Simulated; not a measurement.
## How settings change the result for CsCl-type VRu, displaced supercell (54 atoms)

One fixed geometry of CsCl-type VRu, displaced supercell (54 atoms) is solved on a ladder of settings. A setting counts as converged where the r.m.s. difference of forces stays under 1 % of the r.m.s. force.

Program: an electronic-structure code. Level of theory: Kohn-Sham DFT, PBE, PAW (set soft_2), plane waves. Results are calculated unless marked as measured.

## (1) Starting point

The cell holds 54 atoms: 27 V and 27 Ru. Its edges and angles: a = 8.880 Å, b = 8.880 Å, c = 8.880 Å, α = 90.0°, β = 90.0°, γ = 90.0°. It derives from VRu (CsCl-type), repeated 3×3×3. CsCl-type VRu (a = 2.99 Å), 3 x 3 x 3 conventional cells, isotropic strain -1 %; every coordinate displaced by a Gaussian of 0.05 Å.

## (2) Plane-wave single point

The first run fixes the reference, at a cutoff of 420 eV.

input.yaml reads:

```yaml
crystal:
  lattice:
    - [8.8803, 0.0, 0.0]
    - [0.0, 8.8803, 0.0]
    - [0.0, 0.0, 8.8803]
  atoms:
    - { symbol: V, position: [0.99905, 0.99612, 0.00086], spin: 1.0 }
    - { symbol: Ru, position: [0.16157, 0.17559, 0.17484] }
    - { symbol: V, position: [0.01088, 0.98648, 0.33622], spin: 1.0 }
    - { symbol: Ru, position: [0.16271, 0.17244, 0.50461] }
    - { symbol: V, position: [0.99783, 0.00375, 0.66679], spin: 1.0 }
    - { symbol: Ru, position: [0.16536, 0.1575, 0.83086] }
    - { symbol: V, position: [0.99764, 0.33189, 0.99814], spin: 1.0 }
    - { symbol: Ru, position: [0.1639, 0.49711, 0.16766] }
    - { symbol: V, position: [0.00197, 0.3335, 0.32794], spin: 1.0 }
    - { symbol: Ru, position: [0.16483, 0.49947, 0.49451] }
    - { symbol: V, position: [0.99886, 0.33168, 0.66806], spin: 1.0 }
    - { symbol: Ru, position: [0.16805, 0.49857, 0.83687] }
    - { symbol: V, position: [0.00226, 0.66488, 0.99909], spin: 1.0 }
    - { symbol: Ru, position: [0.17508, 0.82116, 0.16733] }
    - { symbol: V, position: [0.99167, 0.65378, 0.33437], spin: 1.0 }
    - { symbol: Ru, position: [0.16904, 0.82211, 0.4975] }
    - { symbol: V, position: [0.00767, 0.67274, 0.66539], spin: 1.0 }
    - { symbol: Ru, position: [0.17405, 0.83319, 0.83551] }
    - { symbol: V, position: [0.32996, 0.00041, 0.00257], spin: 1.0 }
    - { symbol: Ru, position: [0.49451, 0.1617, 0.16901] }
    - { symbol: V, position: [0.32787, 0.00684, 0.33718], spin: 1.0 }
    - { symbol: Ru, position: [0.50257, 0.1706, 0.50886] }
    - { symbol: V, position: [0.33493, 0.00288, 0.67156], spin: 1.0 }
    - { symbol: Ru, position: [0.50021, 0.16019, 0.83043] }
    - { symbol: V, position: [0.32591, 0.32278, 0.99486], spin: 1.0 }
    - { symbol: Ru, position: [0.51298, 0.5055, 0.1651] }
    - { symbol: V, position: [0.33141, 0.34801, 0.34351], spin: 1.0 }
    - { symbol: Ru, position: [0.49823, 0.48787, 0.49943] }
    - { symbol: V, position: [0.33996, 0.33681, 0.66601], spin: 1.0 }
    - { symbol: Ru, position: [0.49691, 0.50156, 0.83196] }
    - { symbol: V, position: [0.34048, 0.66524, 0.99665], spin: 1.0 }
    - { symbol: Ru, position: [0.49156, 0.83241, 0.17177] }
    - { symbol: V, position: [0.33062, 0.6648, 0.33382], spin: 1.0 }
    - { symbol: Ru, position: [0.49652, 0.83645, 0.49428] }
    - { symbol: V, position: [0.33148, 0.67025, 0.66516], spin: 1.0 }
    - { symbol: Ru, position: [0.48695, 0.82773, 0.83256] }
    - { symbol: V, position: [0.66054, 0.00652, 0.99458], spin: 1.0 }
    - { symbol: Ru, position: [0.83862, 0.16377, 0.17057] }
    - { symbol: V, position: [0.67312, 0.00471, 0.32171], spin: 1.0 }
    - { symbol: Ru, position: [0.83331, 0.15641, 0.49856] }
    - { symbol: V, position: [0.65766, 0.99467, 0.66406], spin: 1.0 }
    - { symbol: Ru, position: [0.84075, 0.17866, 0.82755] }
    - { symbol: V, position: [0.67268, 0.33806, 0.99821], spin: 1.0 }
    - { symbol: Ru, position: [0.82876, 0.50364, 0.16917] }
    - { symbol: V, position: [0.67531, 0.3191, 0.32207], spin: 1.0 }
    - { symbol: Ru, position: [0.83342, 0.50908, 0.49479] }
    - { symbol: V, position: [0.66623, 0.34149, 0.66655], spin: 1.0 }
    - { symbol: Ru, position: [0.82868, 0.50683, 0.83768] }
    - { symbol: V, position: [0.67302, 0.67074, 0.99371], spin: 1.0 }
    - { symbol: Ru, position: [0.83671, 0.84289, 0.16473] }
    - { symbol: V, position: [0.67053, 0.67115, 0.34675], spin: 1.0 }
    - { symbol: Ru, position: [0.84773, 0.8303, 0.50914] }
    - { symbol: V, position: [0.66328, 0.66825, 0.67171], spin: 1.0 }
    - { symbol: Ru, position: [0.82935, 0.83764, 0.83757] }
magnetization:
  spin_polarized: true
kpoints:
  mp_grid: { grid: [2, 2, 2] }
hamiltonian:
  xc: pbe
scf:
  occupations: { method: cold, width: 0.15 }
  lower_state_search: "off"
output:
  forces: true
  stress: true
  populations: true
  dos:
    method: { smearing: { sigma: 0.1 } }
    de: 0.1
    projected: { site_lists: { Ru: [Ru], V: [V] } }
  eigenvalues: true
  write_density: true
  write_potential: true
  volumetric_format: npy
```

Launch:

```console
$ dft run input.yaml --threads 4 --pin off --max-ram 8192MiB --backend cpu --events-out ev --progress --plain --runs-dir out
```

Numbers of over 12 decimals in the logs are rounded to 6 here.

Log:

```text
Engine: dft, x86_64-unknown-linux-gnu
Pseudopotentials: kind: paw
Pseudopotential: V, paw, valence charge 13, recommended cutoff 420 eV (normal), V.paw
Pseudopotential: Ru, paw, valence charge 16, recommended cutoff 420 eV (normal), Ru.paw
[... 5 lines on functional and potentials left out ...]
Crystal: 54 atoms, lattice volume = 700.298 Å³
Basis set: ecut = 420 eV, 13613 PW (Γ), exchange–correlation on 120×120×120 points (8 copies of the dense FFT grid, shifted against one another)
Bands: 486, of which v1, the nominal top of the filled ones, is band 392 counted from 1 (391 counted from 0)
Symmetry: 1 space group operations
Space group: P1 (ITA 1), of the structure as read, at distance tolerance 8.9e-5 Å
Magnetic group: BNS 1.1 (UNI 1), of the structure as read, at distance tolerance 8.9e-5 Å
k-points: 8
[... 5 lines on functional and potentials left out ...]
Initial density: superposition of atomic densities (chi_scale 0.1, normalization cell)
Starting moments: Σ|m| = 27 μB on 27 of 54 sites
Initial wavefunctions: pseudopotential atomic-orbital guess
Functional: x = pbe(κ = 0.804, μ = 0.219515), c = pbe(β = 0.066725)
SCF iter   1: F=—  HF=-237411.118494 eV  |F-HF|=—  |Δ(HF+E_count)|=         —  Δρ=9.11e-2 (↑8.67e-2 ↓9.11e-2)  dr2=2.82e2  dr2_m=4.34e0  M=14.541 μB ∫|m|=18.480 μB  β_m=0.30  ethr=3.10e-3  ⟨swp⟩=4.9  Hψ=22650  notcnv=0
preconditioner: auto → Kerker (q_TF=auto, 2.780 Å⁻¹)  [metal: Δε(μ)=0.008 eV  Ē_g=4.525 eV  σ=0.150 eV  W_gap=0.04  n_scr=250 (ndim 8)  ℏωp=26.3 eV  f_vac=0.000  D(μ)=59.02/eV (n_scr^D=738)]
spin=Collinear: Kerker preconditioning applied to the charge; magnetization (m = ρ↑ − ρ↓) channel mixes plain (no charge-response kernel on spin).
SCF iter   2: F=—  HF=-237379.545373 eV  |F-HF|=—  |Δ(HF+E_count)|=    3.16e1  S|Δr|=    0.00e0  Δρ=6.02e-2 (↑6.02e-2 ↓3.00e-2)  dr2=3.85e1  dr2_m=3.44e0  M=14.257 μB ∫|m|=16.451 μB  β_m=0.30  ethr=3.10e-3  ⟨swp⟩=2.9  Hψ=15106  notcnv=0  defer=803
SCF iter   3: F=—  HF=-237372.313891 eV  |F-HF|=—  |Δ(HF+E_count)|=    7.23e0  S|Δr|=    0.00e0  Δρ=3.56e-2 (↑3.56e-2 ↓2.35e-2)  dr2=1.52e1  dr2_m=1.70e0  M=13.652 μB ∫|m|=16.213 μB  β_m=0.30  ethr=3.10e-3  ⟨swp⟩=2.9  Hψ=10003  notcnv=0  defer=785
SCF iter   4: F=—  HF=-237368.459174 eV  |F-HF|=—  |Δ(HF+E_count)|=    3.85e0  S|Δr|=    0.00e0  Δρ=1.49e-2 (↑1.28e-2 ↓1.49e-2)  dr2=1.32e0  dr2_m=7.63e-1  M=13.741 μB ∫|m|=16.260 μB  β_m=0.30  ethr=1.95e-3  ⟨swp⟩=2.7  Hψ=14240  notcnv=0  defer=660
SCF iter   5: F=—  HF=-237368.576248 eV  |F-HF|=—  |Δ(HF+E_count)|=   1.17e-1  S|Δr|=    0.00e0  Δρ=1.18e-2 (↑1.06e-2 ↓1.18e-2)  dr2=6.79e-1  dr2_m=5.49e-1  M=13.018 μB ∫|m|=15.513 μB  β_m=0.30  ethr=1.68e-4  ⟨swp⟩=2.3  Hψ=8437  notcnv=0  defer=660
SCF iter   6: F=—  HF=-237368.741230 eV  |F-HF|=—  |Δ(HF+E_count)|=   1.65e-1  S|Δr|=    0.00e0  Δρ=8.83e-3 (↑8.83e-3 ↓7.70e-3)  dr2=1.38e-1  dr2_m=4.19e-1  M=12.303 μB ∫|m|=14.761 μB  β_m=0.30  ethr=8.67e-5  ⟨swp⟩=2.1  Hψ=11952  notcnv=0  defer=660
SCF iter   7: F=—  HF=-237368.781834 eV  |F-HF|=—  |Δ(HF+E_count)|=   4.06e-2  S|Δr|=    0.00e0  Δρ=7.17e-3 (↑6.71e-3 ↓7.17e-3)  dr2=3.28e-2  dr2_m=3.04e-1  M=11.740 μB ∫|m|=14.156 μB  β_m=0.30  ethr=1.76e-5  ⟨swp⟩=2.1  Hψ=9233  notcnv=0  defer=660
SCF iter   8: F=—  HF=-237368.820179 eV  |F-HF|=—  |Δ(HF+E_count)|=   3.83e-2  S|Δr|=    0.00e0  Δρ=6.40e-3 (↑5.63e-3 ↓6.40e-3)  dr2=1.23e-2  dr2_m=2.30e-1  M=11.231 μB ∫|m|=13.570 μB  β_m=0.30  ethr=4.19e-6  ⟨swp⟩=2.0  Hψ=9210  notcnv=0  defer=660
Mixer restart at iter 8: flushing history
spin-set hold released at iteration 8 (site moments contracting): the magnetisation degrees of freedom join the quasi-Newton model from the next iteration; the mixer history was flushed
SCF iter   9: F=—  HF=-237368.850801 eV  |F-HF|=—  |Δ(HF+E_count)|=   3.06e-2  S|Δr|=    0.00e0  Δρ=5.48e-3 (↑5.19e-3 ↓5.48e-3)  dr2=3.57e-3  dr2_m=1.82e-1  M=10.753 μB ∫|m|=13.006 μB  β_m=0.36  ethr=1.58e-6  ⟨swp⟩=2.0  Hψ=8763  notcnv=0  defer=660
[...]
SCF iter  48: F=—  HF=-237369.052734 eV  |F-HF|=—  |Δ(HF+E_count)|=  3.49e-10  S|Δr|=    0.00e0  Δρ=3.41e-6 (↑2.34e-6 ↓3.41e-6)  dr2=4.59e-7  dr2_m=1.43e-8  M=0.001 μB ∫|m|=0.003 μB  β_m=0.33  ethr=1.32e-11  ⟨swp⟩=2.0  Hψ=10446  notcnv=0
SCF iter  49: F=—  HF=-237369.052734 eV  |F-HF|=—  |Δ(HF+E_count)|=  9.31e-10  S|Δr|=    0.00e0  Δρ=2.32e-6 (↑1.53e-6 ↓2.32e-6)  dr2=1.23e-7  dr2_m=1.03e-8  M=0.000 μB ∫|m|=0.003 μB  β_m=0.29  ethr=1.32e-11  ⟨swp⟩=2.0  Hψ=10007  notcnv=0
iter 50 did not close the SCF: its close was put off for a magnetic moment that had not settled (scf_convergence_deferred on its scf_iter line)
SCF iter  50: F=-237369.052734 eV  HF=-237369.052734 eV  |F-HF|=1.19e-8  |Δ(HF+E_count)|=  5.24e-10  S|Δr|=    0.00e0  Δρ=1.52e-6 (↑1.52e-6 ↓1.17e-6)  dr2=1.78e-8  dr2_m=9.08e-9  M=0.000 μB ∫|m|=0.002 μB  β_m=0.45  ethr=1.28e-11  ⟨swp⟩=6.0  Hψ=33852  notcnv=0
iter 51 did not close the SCF: its close was put off for a magnetic moment that had not settled (scf_convergence_deferred on its scf_iter line)
SCF iter  51: F=-237369.052734 eV  HF=-237369.052734 eV  |F-HF|=6.32e-9  |Δ(HF+E_count)|=  3.49e-10  S|Δr|=    0.00e0  Δρ=1.31e-6 (↑1.23e-6 ↓1.31e-6)  dr2=1.18e-8  dr2_m=8.54e-9  M=-0.001 μB ∫|m|=0.003 μB  β_m=0.73  ethr=2.27e-12  ⟨swp⟩=4.0  Hψ=37078  notcnv=0
iter 52 did not close the SCF: its close was put off for a magnetic moment that had not settled (scf_convergence_deferred on its scf_iter line)
SCF iter  52: F=-237369.052734 eV  HF=-237369.052734 eV  |F-HF|=7.60e-8  |Δ(HF+E_count)|=   8.88e-9  S|Δr|=    0.00e0  Δρ=1.59e-6 (↑1.59e-6 ↓1.23e-6)  dr2=8.09e-8  dr2_m=4.83e-9  M=-0.001 μB ∫|m|=0.002 μB  β_m=0.80  ethr=1.50e-12  ⟨swp⟩=4.0  Hψ=37897  notcnv=0  recentre
SCF iter  53: F=—  HF=-237369.052734 eV  |F-HF|=—  |Δ(HF+E_count)|=   1.42e-8  S|Δr|=    0.00e0  Δρ=2.66e-6 (↑2.35e-6 ↓2.66e-6)  dr2=3.22e-7  dr2_m=2.75e-9  M=-0.000 μB ∫|m|=0.002 μB  β_m=0.54  ethr=1.50e-12  ⟨swp⟩=2.0  Hψ=13244  notcnv=0
SCF iter  54: F=-237369.052734 eV  HF=-237369.052734 eV  |F-HF|=7.28e-8  |Δ(HF+E_count)|=   5.03e-9  S|Δr|=    0.00e0  Δρ=1.26e-6 (↑1.23e-6 ↓1.26e-6)  dr2=7.60e-8  dr2_m=7.78e-10  M=-0.000 μB ∫|m|=0.001 μB  ethr=1.50e-12  ⟨swp⟩=4.0  Hψ=39975  notcnv=0
WARN: the starting moments were not kept: the SCF closed with an absolute magnetisation of 6.2e-4 μB, where they sum to 27 μB in size (27 sites). That is at most 0.1 of that sum. Measured as dr2_m measures the in/out step, that magnetisation stands 1.3e-8 eV from none, [...]
SCF 1 converged in 54 iterations: F = -237369.052734 eV  dr2 = 7.60e-8
  greatest PAW one-centre occupation: 1.000 electrons in one spin orbital (limit 2), on the V atom at site 30 (counted from 0), in its partial waves of l = 0
this state was not tested for a lower state beside it, because cold or Methfessel-Paxton smearing, or corrected tetrahedra, fill the levels in a way that the test cannot read (fill_not_monotonic; see scf.lower_state_search)
SCF converged after 54 iterations
Magnetization: -0.0002 μB (391.4999 up, 391.5001 down)
Absolute magnetization: 0.0006 μB (∫|ρ↑−ρ↓|, with the PAW one-centre terms)
Spin contamination: 0.0000 ħ² per cell (⟨S²⟩ above its minimum at these occupations)
Per-site moments (μB) at R_I (Å): [(-7.666589022800113e-6, 1.014408), (7.093420510760746e-6, 0.995449), (7.0287817304918085e-6, 1.023339), (4.763186020220211e-6, 1.029071), (-1.3124595968499938e-5, 1.019563), [...]
Free energy (F): -237369.052734 eV
Harris-Foulkes:  -237369.052734 eV  (|F-HF|=7.28e-8)
Internal energy: -237368.896680 eV  (E = F + TS)
E sigma→0 (E₀):  -237369.000716 eV
Entropy (-TS):   -0.156054 eV (-2.890 meV/atom)
Fermi energy:    21.737084 eV
Step filling:    the computed levels leave a gap of 0.0054 eV = 0.0 smearing widths at the electron count; against every level under it full and every level over it empty, smearing changes F+E_penalty+E_count by -74.366 meV and its σ→0 estimate by -22.348 meV
--- Per-component energies (eV) ---
  E_band       = -4888.846133
  E_kinetic    = 23055.320609
  E_local      = -57000.239488  (includes V_loc(G=0)·N_el)
  E_nonlocal   = 8009.721743
  E_hartree    = 21667.439491
  E_xc         = -8709.718606
  E_vxc        = -10981.891496  (∫ρ·V_xc dr)
  E_paw        = -123474.564413  (= ΣΔE_a)
  E_vpaw       = -11306.638270  (= ΣTr[D̂ρ^β])
  E_aug_tail   = 0.002738  (compensation charges beyond the density's cutoff)
  E_ewald      = -100916.858754
  E_smearing   = -0.156054  (= −TS)
  E_closure    = 0.000000  (closes the sum)
  Σ components = -237369.052734   (vs F -237369.052734, Δ=0.00e0)
--- Forces (eV/Å), atoms counted from 1 ---
  atom   1  V      0.50856914     0.43215119     0.00072359
  atom   2  Ru     0.38767386    -0.68342663    -0.42427975
  atom   3  V     -0.26285184     0.53142522    -0.18335385
  atom   4  Ru     0.22452288    -0.27189701    -0.24464270
  atom   5  V      0.28922371    -0.54647899     0.14178112
  atom   6  Ru     0.23105356     0.70111351     0.10609596
  atom   7  V      0.01001494     0.17373583     0.04385966
  atom   8  Ru     0.52274944     0.38133597    -0.43570713
  atom   9  V     -0.69638424    -0.04991403     0.69946053
  atom  10  Ru    -0.22754756    -0.07213542     0.94752325
  atom  11  V      0.04226107     0.75562295    -0.24892318
  atom  12  Ru    -0.22888216     0.00408477    -0.26512149
  atom  13  V     -0.08860044     0.07283889     0.01802361
  atom  14  Ru    -0.68853020     0.41031499    -0.09604076
[...]
atom  53  V     -0.00201654     0.12674553    -0.61882733
  atom  54  Ru     0.49432859     0.16791833    -0.49374889
  max |Σ_I F_I| component: 1.25e-5 eV/Å
--- Stress (GPa, compression-positive) ---
       14.511387      -0.117841      -0.013720
       -0.117841      14.296174      -0.061479
       -0.013720      -0.061479      13.434516
  P = ⅓ Tr σ = 14.0807 GPa (140.807 kbar)
--- Band table (eV; the first three rows and the last of 16) ---
  k-point 0 ↑: bands = ["-51.6170", "-51.6147", "-51.6035", "-51.5986", [... 470 levels ...], "23.1860", "23.1978", "23.2026", "23.2112", "23.2276", "23.2484", "23.2611", "23.2786", "23.2811", "23.2919", "23.3214", "23.3358"]
[...]
--- Löwdin populations: 54 sites ---
  site symbol       q [e]    m [muB]
     0      V     12.6494    -0.0000
     1     Ru     16.1135     0.0000
     2      V     12.6494     0.0000
[...]
53     Ru     16.1180     0.0000
  spilling = 0.008245 (of n_electrons = 783.000000)
```

It took 9.7 min on 4 threads of Intel Xeon Platinum 8259CL at 2.50GHz (Skylake/Cascade Lake), shared host; peak memory 5.5 GiB.

The program notes that starting moments were not kept, it cut back its work space to fit the memory limit and the stability of the SCF solution was not settled.

Numbers from this run:

```yaml
free_energy: -237369.0527 eV
free_energy_per_atom: -4395.7232 eV/atom
scf_cycles: 54
pressure: 14.08 GPa
r_m_s_force_component: 0.5413 eV/Å
longest_force: 1.799 eV/Å
fermi_energy: 21.74 eV
levels_partly_filled_by_over_2_per_cent: 182
spilling_of_the_projection: 0.008245
```

The r.m.s. force component of 0.54 eV/Å and the pressure of 14 GPa set the scale for the differences below.

## (3) Cutoff 350 eV

The basis is cut, and this run measures the price in accuracy. It goes from 420 to 350 eV.

input.yaml, the sections that differ from step 2:

```yaml
output:
  forces: true
  stress: true
  populations: intrinsic
  dos:
    method: { smearing: { sigma: 0.08 } }
    de: 0.1
    projected: { site_lists: { Ru: [Ru], V: [V] } }
  eigenvalues: true
basis:
  ecutwfc: "350 eV"
# crystal, magnetization, kpoints, hamiltonian, scf: as in step 2
```

Log:

```text
Warning: basis.ecutwfc = 350 eV is below the records' recommended 420 eV, and the density's cutoff is lower with it unless basis.ecutrho_ratio is high enough to keep the records' density cutoff: compare with a run at a higher cutoff
[...]
Crystal: 54 atoms, lattice volume = 700.298 Å³
Basis set: ecut = 350 eV, 10395 PW (Γ), exchange–correlation on 120×120×120 points (8 copies of the dense FFT grid, shifted against one another)
Bands: 486, of which v1, the nominal top of the filled ones, is band 392 counted from 1 (391 counted from 0)
Symmetry: 1 space group operations
[...]
k-points: 8
[...]
Starting moments: Σ|m| = 27 μB on 27 of 54 sites
[...]
SCF iter   1: F=—  HF=-237410.548662 eV  |F-HF|=—  |Δ(HF+E_count)|=         —  Δρ=9.11e-2 (↑8.67e-2 ↓9.11e-2)  dr2=2.81e2  dr2_m=4.35e0  M=14.535 μB ∫|m|=18.472 μB  β_m=0.30  ethr=3.10e-3  ⟨swp⟩=4.8  Hψ=22581  notcnv=0
[...]
SCF iter   3: F=—  HF=-237371.617155 eV  |F-HF|=—  |Δ(HF+E_count)|=    7.27e0  S|Δr|=    0.00e0  Δρ=3.55e-2 (↑3.55e-2 ↓2.33e-2)  dr2=1.51e1  dr2_m=1.70e0  M=13.654 μB ∫|m|=16.231 μB  β_m=0.30  ethr=3.10e-3  ⟨swp⟩=2.7  Hψ=9929  notcnv=0  defer=785
[...]
SCF iter   8: F=—  HF=-237368.173697 eV  |F-HF|=—  |Δ(HF+E_count)|=   3.85e-2  S|Δr|=    0.00e0  Δρ=6.33e-3 (↑5.70e-3 ↓6.33e-3)  dr2=9.80e-3  dr2_m=2.30e-1  M=11.239 μB ∫|m|=13.580 μB  β_m=0.30  ethr=3.61e-6  ⟨swp⟩=2.0  Hψ=9384  notcnv=0  defer=663
[...]
SCF iter  10: F=—  HF=-237368.295324 eV  |F-HF|=—  |Δ(HF+E_count)|=   9.07e-2  S|Δr|=    0.00e0  Δρ=4.35e-3 (↑3.05e-3 ↓4.35e-3)  dr2=1.64e-1  dr2_m=7.11e-2  M=9.014 μB ∫|m|=10.909 μB  β_m=0.50  ethr=3.94e-7  ⟨swp⟩=2.8  Hψ=14259  notcnv=0  defer=663
[...]
SCF iter  52: F=-237368.406474 eV  HF=-237368.406474 eV  |F-HF|=3.20e-9  |Δ(HF+E_count)|=  1.16e-10  S|Δr|=    0.00e0  Δρ=4.82e-7 (↑4.73e-7 ↓4.82e-7)  dr2=3.85e-9  dr2_m=1.02e-9  M=0.001 μB ∫|m|=0.001 μB  β_m=0.76  ethr=1.00e-12  ⟨swp⟩=1.0  Hψ=17059  notcnv=0
SCF iter  53: F=-237368.406474 eV  HF=-237368.406474 eV  |F-HF|=4.12e-8  |Δ(HF+E_count)|=   2.15e-9  S|Δr|=    0.00e0  Δρ=9.46e-7 (↑8.78e-7 ↓9.46e-7)  dr2=4.31e-8  dr2_m=5.84e-10  M=0.001 μB ∫|m|=0.001 μB  ethr=1.00e-12  ⟨swp⟩=1.0  Hψ=18105  notcnv=0
[...]
SCF 1 converged in 53 iterations: F = -237368.406474 eV  dr2 = 4.31e-8
[...]
SCF converged after 53 iterations
Magnetization: 0.0005 μB (391.5003 up, 391.4997 down)
Absolute magnetization: 0.0008 μB (∫|ρ↑−ρ↓|, with the PAW one-centre terms)
[...]
Per-site moments (μB) at R_I (Å): [(3.4617517532214326e-5, 1.014408), (4.074810355715974e-6, 0.995449), (2.699079974867694e-5, 1.023339), (1.0266525109857542e-6, 1.029071), (-3.341250072757782e-7, 1.019563), [...]
Free energy (F): -237368.406474 eV
[...]
Internal energy: -237368.250098 eV  (E = F + TS)
E sigma→0 (E₀):  -237368.354349 eV
Entropy (-TS):   -0.156376 eV (-2.896 meV/atom)
Fermi energy:    21.733713 eV
[...]
Σ components = -237368.406474   (vs F -237368.406474, Δ=0.00e0)
--- Forces (eV/Å), atoms counted from 1 ---
  atom   1  V      0.51096532     0.43416222     0.00029576
  atom   2  Ru     0.38865864    -0.68578010    -0.42507030
  atom   3  V     -0.26040075     0.53142080    -0.18330770
  atom   4  Ru     0.22564354    -0.27252804    -0.24567220
[...]
atom  54  Ru     0.49624857     0.16827766    -0.49624288
  max |Σ_I F_I| component: 5.23e-6 eV/Å
--- Stress (GPa, compression-positive) ---
       14.512213      -0.118615      -0.013573
       -0.118615      14.300484      -0.061624
       -0.013573      -0.061624      13.439750
  P = ⅓ Tr σ = 14.0841 GPa (140.841 kbar)
--- Band table (eV; the first three rows and the last of 16) ---
[...]
--- intrinsic populations: 54 sites ---
  site symbol       q [e]    m [muB]
     0      V     12.7763     0.0000
     1     Ru     16.2254     0.0000
     2      V     12.7777     0.0000
[...]
53     Ru     16.2311    -0.0000
  spilling = 0.000000 (of n_electrons = 783.000000)
```

Run time: 7.4 min. Hardware: 4 threads; peak memory 6 GiB.

The program notes that the cutoff lies under the one recommended for these potentials.

Forces differ from the reference by 1.6 meV/Å r.m.s., 0.30 % of their size, within a tolerance of 1 %; the energy by +12 meV/atom.

(Part 1 of 2 ends here.)

[Logs are printed without paths, hosts, clocks, repeated set-up lines and the standing remarks that a program may print on its own settings, such as how far it seeks lower states.]

[Hosts, paths, dates, database ids (printed as entryN), source tags and the programs' standing remarks are cut or masked in the printed files.]
